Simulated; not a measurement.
# Calculated records

## NiH (Fm-3m): from the cell to its phonons

It takes space group Fm-3m (No. 225, cubic). Conventional cell: a = 3.670 Å, b = 3.670 Å, c = 3.670 Å, α = 90.00°, β = 90.00°, γ = 90.00°. Nearest to Ni lie 6 H at 1.83 Å. Nearest to H lie 6 Ni at 1.83 Å. Farther neighbours are not listed.

```
Ni H
1.0
     0.00000    1.83497    1.83497
     1.83497    0.00000    1.83497
     1.83497    1.83497    0.00000
Ni H
1 1
Direct
  0.00000 0.00000 0.00000
  0.50000 0.50000 0.50000
```

- method: DFT PBEsol, scalar-relativistic, plane waves, PAW; PAW set soft_1
- program: unnamed code
- settings of one run: cutoff 420 eV, 20×20×20 k-mesh, 4×4×4 q-mesh, Methfessel-Paxton occupations, smearing width 0.2 eV, PAW set soft 1
- cost: 5 runs, 3.5 min in all on 4 threads of AMD EPYC 9R14 (Zen 4), shared host (the runs of this entry)
- notes: This run has no spin polarisation, although Ni can carry a moment. With no gap, or one that is small against the smearing, the frequencies hang on the k mesh and the smearing, most of all near Kohn anomalies. The phonon runs are without spin polarisation, although the cell has an odd electron count. The PAW files were made for PBE and serve the other functionals too. These are harmonic frequencies at zero temperature: anharmonic shifts, linewidths and thermal expansion are left out.
- space group after relaxation (within 0.01 Å): Fm-3m
- volume per atom: 6.18 Å³
- electronic character: no gap on this mesh
- highest optical mode at the zone centre (no LO-TO term): 594 cm⁻¹
- lowest optical zone-centre mode: 594 cm⁻¹
- lowest mode on the q mesh (acoustic modes at Γ apart): 107 cm⁻¹
- highest frequency on the path or at a solved wavevector: 975 cm⁻¹
- zero-point energy per atom: 86.0 meV
- heat capacity at 300 K: 16.5 J/(mol atoms K)
- vibrational entropy at 300 K: 16.5 J/(mol atoms K)
- Debye temperature (second moment): 1006 K
- imaginary modes on the 4×4×4 q mesh: none

The structure is a minimum as far as tested: no mode is imaginary at the 8 irreducible wavevectors of the 4×4×4 mesh, and the softest away from the acoustic zeros lies at 107 cm⁻¹. The optical modes at Γ form one degenerate level at 594 cm⁻¹.

[Logs are printed without paths, hosts, clocks, repeated set-up lines and the standing remarks that a program may print on its own settings, such as how far it seeks lower states.]

[Hosts, paths, dates, database ids (printed as entryN), source tags and the programs' standing remarks are cut or masked in the printed files.]
